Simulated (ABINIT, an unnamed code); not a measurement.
# KCl (Pm-3m): G0W0 on several meshes in ABINIT, part 2 of 2

Wanted: mesh dependence and cost of G0W0 for KCl (Pm-3m).

ABINIT 10.8.3; LDA and many-body steps on it, plane waves. Known limits of the many-body steps: not at the basis limit; coarse k mesh.

So far. Step 4 (4×4×4): The gap on the mesh goes from 4.36 eV to 7.41 eV, a correction of +3.04 eV. Step 5 (Empty states on the mesh, 2×2×2 mesh, 82 bands): On this mesh the gap is 4.364 eV.

## Step 6: Screening, 2×2×2 mesh, 76 bands, screening to 141.5 eV

This step: RPA screening on LDA, plane waves, norm-conserving pseudopotentials.

The input, run.abi:

```
acell 3*1.0 Angstrom
rprim 
  3.839196000000 0.000000000000 0.000000000000
  0.000000000000 3.839196000000 0.000000000000
  0.000000000000 0.000000000000 3.839196000000
ntypat 2
znucl 19 17
natom 2
typat 1 2
xred 
  0.000000000000 0.000000000000 0.000000000000
  0.500000000000 0.500000000000 0.500000000000
pp_dirpath "pseudos"
pseudos "K.upf, Cl.upf"
ecut 32
ngkpt 2 2 2
nshiftk 1
shiftk 0 0 0
kptopt 1
chksymbreak 0
istwfk *1
occopt 1
irdwfk 1
optdriver 3
nband 76
ecuteps 5.2
inclvkb 2
awtr 1
symchi 1
indata_prefix "in"
outdata_prefix "out"
tmpdata_prefix "tmp"
```

Run with:

```sh
$ OMP_NUM_THREADS=1 mpirun -n 4 abinit run.abi > log
```

Numbers of over 12 decimals in the logs are rounded to 6 here.

The program printed:

```text
.Version 10.8.3 of ABINIT. v10.8.2 released Aug 2026.

 Symmetries : space group Pm -3 m (#221); Bravais cP (primitive cubic)
[... echo of the input left out ...]
== DATASET  1 ==================================================================
-   mpi_nproc: 4, omp_nthreads: 1 (-1 if OMP is not activated)

--- !DatasetInfo
iteration_state: {dtset: 1, }
dimensions: {natom: 2, nkpt: 4, mband: 76, nsppol: 1, nspinor: 1, nspden: 1, mpw: 3362, }
cutoff_energies: {ecut:  32.0, pawecutdg:  -1.0, }
electrons: {nelect:   1.60000000E+01, charge:   0.00000000E+00, occopt:   1.00000000E+00, tsmear:   1.00000000E-02, }

 SCREENING: Calculation of the susceptibility and dielectric matrices

 Based on a program developped by R.W. Godby, V. Olevano, G. Onida, and L. Reining.
 Incorporated in ABINIT by V. Olevano, G.-M. Rignanese, and M. Torrent.
.Using double precision arithmetic ; gwpc =  8

[... cell and pseudopotentials left out ...]
--------------------------------------------------------------------------------

 ==== K-mesh for the wavefunctions ====
 Number of points in the irreducible wedge :     4
[... list of points left out ...]
 Together with 48 symmetry operations and time-reversal symmetry
 yields     8 points in the full Brillouin Zone.

 ==== Q-mesh for the screening function ====
 Number of points in the irreducible wedge :     4
[... list of points left out ...]
 Together with 48 symmetry operations and time-reversal symmetry
 yields     8 points in the full Brillouin Zone.

 setmesh: FFT mesh size selected  =    25x   25x   25
          total number of points  =        15625

 vcoul_init : cutoff-mode = AUXILIARY_FUNCTION
 q-points for optical limit:   1
     1)      0.000010    0.000020    0.000030

- screening: taking advantage of time-reversal symmetry
- Maximum band index for partially occupied states nbvw = 8
- Remaining bands to be divided among processors   nbcw = 68
- Number of bands treated by each node ~17

 Number of electrons calculated from density =   16.0000; Expected =   16.0000
 average of density, n =  0.041899
 r_s =    1.7861
 omega_plasma =   19.7450 [eV]

 calculating chi0 at frequencies [eV] :
  1    0.000000E+00    0.000000E+00
  2    0.000000E+00    1.974499E+01

--------------------------------------------------------------------------------
  q-point number  1        q = ( 0.000000, 0.000000, 0.000000) [r.l.u.]
--------------------------------------------------------------------------------
[... chi0 elements left out ...]
 For q-point:  0.000010 0.000020 0.000030
  dielectric constant =   3.0825
  dielectric constant without local fields =   3.5822

  Average fulfillment of the sum rule on Im[epsilon] for q-point    1 :     64.67  [%]
[... wings left out ...]
  q-point number  2        q = ( 0.500000, 0.000000, 0.000000) [r.l.u.]
--------------------------------------------------------------------------------
[... chi0 elements left out ...]
  Average fulfillment of the sum rule on Im[epsilon] for q-point    2 :     71.06  [%]

 [... 2 further q-points ...]
```

Numbers from this step:

| Property | Result |
| --- | --- |
| ε∞ with local fields, on this mesh, along the program's q direction | 3.083 |
| the same without local fields | 3.582 |
| plasma frequency | 19.75 eV |
| plane waves in the screening matrix | 203 |

## Step 7: 2×2×2

This step: G0W0 on LDA, plane waves, norm-conserving pseudopotentials.

Edit run.abi of step 6 so:

```diff
@@ -23,8 +23,17 @@
 irdwfk 1
-optdriver 3
+optdriver 4
 nband 76
+gwcalctyp 0
+ecutsigx 32
+symsigma 1
+nkptgw 2
+kptgw 
+  0.5000000000 0.5000000000 0.0000000000
+  0.0000000000 0.0000000000 0.0000000000
+bdgw 
+  6 10
+  6 11
 ecuteps 5.2
-inclvkb 2
-awtr 1
-symchi 1
+irdscr 1
+ppmodel 1
 indata_prefix "in"
```

The program printed:

```text
.Version 10.8.3 of ABINIT. v10.8.2 released Aug 2026.

 Symmetries : space group Pm -3 m (#221); Bravais cP (primitive cubic)
[... echo of the input left out ...]
== DATASET  1 ==================================================================
-   mpi_nproc: 4, omp_nthreads: 1 (-1 if OMP is not activated)

--- !DatasetInfo
iteration_state: {dtset: 1, }
dimensions: {natom: 2, nkpt: 4, mband: 76, nsppol: 1, nspinor: 1, nspden: 1, mpw: 3362, }
cutoff_energies: {ecut:  32.0, pawecutdg:  -1.0, }
electrons: {nelect:   1.60000000E+01, charge:   0.00000000E+00, occopt:   1.00000000E+00, tsmear:   1.00000000E-02, }

 SIGMA: Calculation of the GW corrections

 Based on a program developped by R.W. Godby, V. Olevano, G. Onida, and L. Reining.
 Incorporated in ABINIT by V. Olevano, G.-M. Rignanese, and M. Torrent.
.Using double precision arithmetic ; gwpc =  8

[... cell and pseudopotentials left out ...]
--------------------------------------------------------------------------------

 ==== K-mesh for the wavefunctions ====
 Number of points in the irreducible wedge :     4
[... list of points left out ...]
 Together with 48 symmetry operations and time-reversal symmetry
 yields     8 points in the full Brillouin Zone.

 ==== Q-mesh for screening function ====
 Number of points in the irreducible wedge :     4
[... list of points left out ...]
 Together with 48 symmetry operations and time-reversal symmetry
 yields     8 points in the full Brillouin Zone.

 vcoul_init : cutoff-mode = AUXILIARY_FUNCTION
 q-points for optical limit:   1
     1)      0.000010    0.000020    0.000030
 setmesh: FFT mesh size selected  =    40x   40x   40
          total number of points  =        64000

 Number of electrons calculated from density =   16.0000; Expected =   16.0000
[...]
number of omega for Sigma on real axis              0
 max omega for Sigma on real axis  [eV]           0.00
 zcut for avoiding poles [eV]                     0.10

 EPSILON^-1 parameters (SCR file):
 dimension of the eps^-1 matrix on file            203
 dimension of the eps^-1 matrix used               203
 number of plane-waves for wavefunctions          3287
 number of bands                                    76
 number of q-points in IBZ                           4
 number of frequencies                               2
 number of real frequencies                          1
 number of imag frequencies                          1

 matrix elements of self-energy operator (all in [eV])

 Perturbative Calculation

--- !SelfEnergy_ee
iteration_state: {dtset: 1, }
kpoint     : [   0.500,    0.500,    0.000, ]
spin       : 1
KS_gap     :    5.807
QP_gap     :    8.916
Delta_QP_KS:    3.109
data: !SigmaeeData |
     Band     E0 <VxcDFT>   SigX SigC(E0)      Z dSigC/dE  Sig(E)    E-E0       E
        6  -0.527 -13.158 -17.576   2.407   0.800  -0.251 -14.766  -1.609  -2.136
        7  -0.527 -13.158 -17.576   2.407   0.800  -0.251 -14.766  -1.609  -2.136
        8   0.708 -14.247 -18.645   2.444   0.799  -0.252 -15.807  -1.560  -0.852
[...]
--- !SelfEnergy_ee
iteration_state: {dtset: 1, }
kpoint     : [   0.000,    0.000,    0.000, ]
spin       : 1
KS_gap     :    4.575
QP_gap     :    7.463
Delta_QP_KS:    2.888
data: !SigmaeeData |
     Band     E0 <VxcDFT>   SigX SigC(E0)      Z dSigC/dE  Sig(E)    E-E0       E
[...]
10   6.950  -8.893  -3.663  -3.165   0.855  -0.170  -7.128   1.765   8.715
       11   6.950  -8.893  -3.663  -3.165   0.855  -0.170  -7.128   1.765   8.715

== END DATASET(S) ==============================================================
================================================================================

 -outvars: echo values of variables after computation  --------
           etotal      0.0000000000E+00
            nband          76
             nkpt           4
          spgroup         221
 [... the other variables as echoed above ...]

 Calculation completed.
```

Numbers from this step:

* G0W0 gap on the points computed: 7.244 eV
* starting gap on the mesh: 4.364 eV
* k of the valence top: 0.5, 0.5, 0
* k of the conduction bottom: 0, 0, 0
* Z at the valence top: 0.799
* Z at the conduction bottom: 0.852
* least direct G0W0 gap on the computed points: 7.464 eV

Against G0W0 in ABINIT (4×4×4 mesh, 76 bands, screening to 141.5 eV, Godby-Needs plasmon pole), the gap moves by −0.162 eV.

## Step 8: Side by side

```tsv
run	mesh	bands	screening cutoff (eV)	DFT gap (eV)	gap on the mesh (eV)	direct (eV)	ε∞ used
4×4×4	4×4×4	76	141.5	4.364	7.406	7.637	2.53
2×2×2	2×2×2	76	141.5	4.364	7.244	7.464	3.08
```

## Step 9: Summary of results

```yaml
4x4x4: 7.406 eV
2x2x2: 7.244 eV
known_limits: not at the basis limit; coarse k mesh
```

What this shows: 2×2×2: −0.162 eV against 4×4×4. Bands and cutoff are finite, so the gap is not at the basis limit. The miss can reach some tenths of an eV and take either sign; the mesh is an error of its own. In the G0W0 runs levels were corrected at 2 k points alone, so a gap called «on the mesh» is the least over those, and an edge elsewhere would be missed. The 4×4×4 mesh is coarse for this cell, which bears on the long-range parts of exchange and screening.

[Paths, hosts, dates, memory and timing lines, banners, echoed tables and standing remarks are left out of the program output.]

[Logs are printed without paths, hosts, clocks, repeated set-up lines and the standing remarks that a program may print on its own settings, such as how far it seeks lower states.]

[Runs of the session that timed out or met a known fault of the program may be left out.]

[Hosts, paths, dates, database ids (printed as entryN), source tags and the programs' standing remarks are cut or masked in the printed files.]

[G0W0 gaps are taken among the corrected bands and points alone; a level outside them can change the order at an edge.]

[Where the unnamed code stands beside ABINIT at settings called matched, ABINIT's density can come from a denser mesh and the files from another edition; pairs whose starting gaps differed by over 0.03 eV were left out, so agreement reads better than it is.]
